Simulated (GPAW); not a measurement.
## MoS2 (P6_3/mmc): one start, several treatments of the self-energy

How much does the gap of MoS2 (P6_3/mmc) depend on the approximation to the self-energy?

Program: GPAW 26.7.0. Level of theory: LDA and many-body steps on it, plane waves. Results are calculated unless marked as measured.

Most raw output is cut from this account.

The database entry behind the starting cell differs from later determinations by our own check (about 0.3 % long), so it need not match the best structure at ambient conditions.

## 1. Set-up

It takes space group P6_3/mmc (No. 194, hexagonal). The conventional cell has a = 3.169 Å, b = 3.169 Å, c = 12.324 Å, α = 90.00°, β = 90.00°, γ = 120.00°. Nearest to Mo lie 6 S at 2.41 Å. S has 3 Mo at 2.41 Å nearest. Farther neighbours and most contacts between anions are not listed.

As a file:

```cif
data_structure
_symmetry_space_group_name_H-M 'P 1'
_symmetry_Int_Tables_number 1
_cell_length_a 3.1690
_cell_length_b 3.1690
_cell_length_c 12.3240
_cell_angle_alpha 90.000
_cell_angle_beta 90.000
_cell_angle_gamma 120.000
_cell_volume 107.18
loop_
_atom_site_label
_atom_site_type_symbol
_atom_site_fract_x
_atom_site_fract_y
_atom_site_fract_z
_atom_site_occupancy
Mo1 Mo 0.33333 0.66667 0.25000 1
Mo2 Mo 0.66667 0.33333 0.75000 1
S3 S 0.33333 0.66667 0.62300 1
S4 S 0.66667 0.33333 0.12300 1
S5 S 0.33333 0.66667 0.87700 1
S6 S 0.66667 0.33333 0.37700 1
```

The cell and positions come from the Crystallography Open Database and are kept as given unless a step says otherwise.

## 2. Empty states on the mesh, 6×6×2 mesh, 253 bands

This step: GPAW 26.7.0; DFT, LDA, plane waves, PAW.

The sums over transitions need many empty states on a uniform mesh; this step solves for them.

File run.py:

```python
import json
import numpy as np
from gpaw.mpi import world
from gpaw import GPAW

calc = GPAW('gs.gpw').fixed_density(kpts={'size': (6, 6, 2), 'gamma': True},
    parallel={'domain': 1, 'band': 1},
    txt='nscf.txt')
calc.diagonalize_full_hamiltonian(nbands=253)
calc.write('full.gpw', mode='all')
res = {}
kpts = calc.get_ibz_k_points()
res['kpts'] = kpts
res['eigenvalues'] = [calc.get_eigenvalues(kpt=k) for k in range(len(kpts))]
res['n_electrons'] = calc.get_number_of_electrons()

if world.rank == 0:
    with open('result.json', 'w') as f:
        json.dump(res, f, default=lambda x: x.tolist())
```

Command:

```console
mpirun -n 8 gpaw python run.py
```

Elapsed: 23 s, on 8 MPI ranks of Intel Xeon 6975P-C (Granite Rapids), shared host; peak memory 4.5 GiB.

Numbers from this step:

```
gap                                                           : 0.8093 eV
k of the valence top                                          : 0, 0, 0
k of the conduction bottom                                    : 0.3333, -0.1667, 0
least direct gap                                              : 1.636 eV
k points computed                                             : 14
lowest point of the top converged band, above the valence top : 81.4842 eV
```

On this mesh the gap is 0.809 eV.

## 3. G0W0, Godby-Needs plasmon pole

G0W0 replaces the xc potential by the self-energy, built once from these orbitals. Only a window of levels is corrected, while the sums run over the empty bands that the input names.

This step: G0W0 with a vertex from the rALDA kernel on LDA, plane waves, PAW.

File run.py:

```python
import json
import numpy as np
from gpaw.mpi import world
from gpaw.response.g0w0 import G0W0

gw = G0W0('full.gpw',
    filename='gw',
    kpts=[0, 4, 8],
    bands=(24, 28),
    ecut=100,
    nbands=243,
    integrate_gamma='WS',
    ppa=True,
    xc='rALDA',
    fxc_mode=None,
    fxc_modes=['GWP', 'GWS', 'GWG'],
    do_GW_too=True)
gw.calculate()
res = {mode: {k: v for k, v in r.items() if k != 'sigma_eskwn'}
       for mode, r in gw.all_results.items()}

if world.rank == 0:
    with open('result.json', 'w') as f:
        json.dump(res, f, default=lambda x: x.tolist())
```

Command:

```console
mpirun -n 8 gpaw python run.py
```

The job ended after 13 min (8 MPI ranks; peak memory 12 GiB; 1.7 h of CPU time).

This step gave:

```
gap with the vertex in the polarisability    : 1.166 eV
gap with the vertex in the self-energy       : 1.242 eV
gap with the vertex in both                  : 1.214 eV
G0W0 gap on the points computed              : 1.196 eV
least direct G0W0 gap on the computed points : 2.220 eV
Z at the valence top                         : 0.7770
Z at the conduction bottom                   : 0.7853
starting gap on the mesh                     : 0.8093 eV
k of the valence top                         : 0, 0, 0
k of the conduction bottom                   : 0.3333, -0.1667, 0
```

The gap on the mesh goes from 0.81 eV to 1.20 eV, a correction of +0.39 eV.

## 4. G0W0 with rALDA vertex

run.py, as its differences from that of step 3:

```diff
@@ -9,4 +9,4 @@
     bands=(24, 28),
-    ecut=100,
-    nbands=243,
+    ecut=60,
+    nbands=113,
     integrate_gamma='WS',
@@ -14,5 +14,3 @@
     xc='rALDA',
-    fxc_mode=None,
-    fxc_modes=['GWP', 'GWS', 'GWG'],
-    do_GW_too=True)
+    fxc_mode='GWG')
 gw.calculate()
```

Command:

```console
mpirun -n 8 gpaw python run.py
```

It took 2.2 min on 8 MPI ranks; peak memory 5.8 GiB; 18 min of CPU time.

Numbers from this step:

```
quasiparticle gap on the points computed              : 1.181 eV
least direct quasiparticle gap on the computed points : 2.176 eV
Z at the valence top                                  : 0.7842
Z at the conduction bottom                            : 0.7935
starting gap on the mesh                              : 0.8093 eV
k of the valence top                                  : 0, 0, 0
k of the conduction bottom                            : 0.3333, -0.1667, 0
```

Against G0W0 in GPAW (6×6×2 mesh, 243 bands, screening to 100 eV, Godby-Needs plasmon pole), the gap moves by −0.015 eV.

## 5. Side by side

Times are wall times on 8 MPI ranks of Intel Xeon 6975P-C (Granite Rapids), shared host, good to a factor of about two.

| run | mesh | bands | screening cutoff (eV) | DFT gap (eV) | gap on the mesh (eV) | direct (eV) | time |
| --- | --- | --- | --- | --- | --- | --- | --- |
| G0W0, Godby-Needs plasmon pole | 6×6×2 | 243 | 100 | 0.809 | 1.196 | 2.220 | 13 min |
| G0W0 with rALDA vertex | 6×6×2 | 113 | 60 | 0.809 | 1.181 | 2.176 | 2.2 min |

## 6. Outcome

```
G0W0, Godby-Needs plasmon pole : 1.196 eV
G0W0 with rALDA vertex         : 1.181 eV
known limits                   : not at the basis limit; no spin-orbit coupling; coarse k mesh
```

G0W0 with rALDA vertex: −0.015 eV against G0W0, Godby-Needs plasmon pole, at other bands or cutoff, so not like for like. With the rALDA kernel as a vertex the gap is 1.17 eV (in the polarisability), 1.24 eV (in the self-energy) and 1.21 eV (in both), against 1.20 eV without. Bands and cutoff are finite, so the gap is not at the basis limit. The miss can reach some tenths of an eV and take either sign; the mesh is an error of its own. These stock PAW sets were not made for GW. In the G0W0 runs levels were corrected at 3 k points alone, so a gap called «on the mesh» is the least over those, and an edge elsewhere would be missed. The 6×6×2 mesh is coarse for this cell, which bears on the long-range parts of exchange and screening. The many-body steps are scalar-relativistic: spin-orbit coupling is not in them.

[Paths, hosts, dates, memory and timing lines, banners, echoed tables and standing remarks are left out of the program output.]

[Logs are printed without paths, hosts, clocks, repeated set-up lines and the standing remarks that a program may print on its own settings, such as how far it seeks lower states.]

[Runs of the session that timed out or met a known fault of the program may be left out.]

[Hosts, paths, dates, database ids (printed as entryN), source tags and the programs' standing remarks are cut or masked in the printed files.]
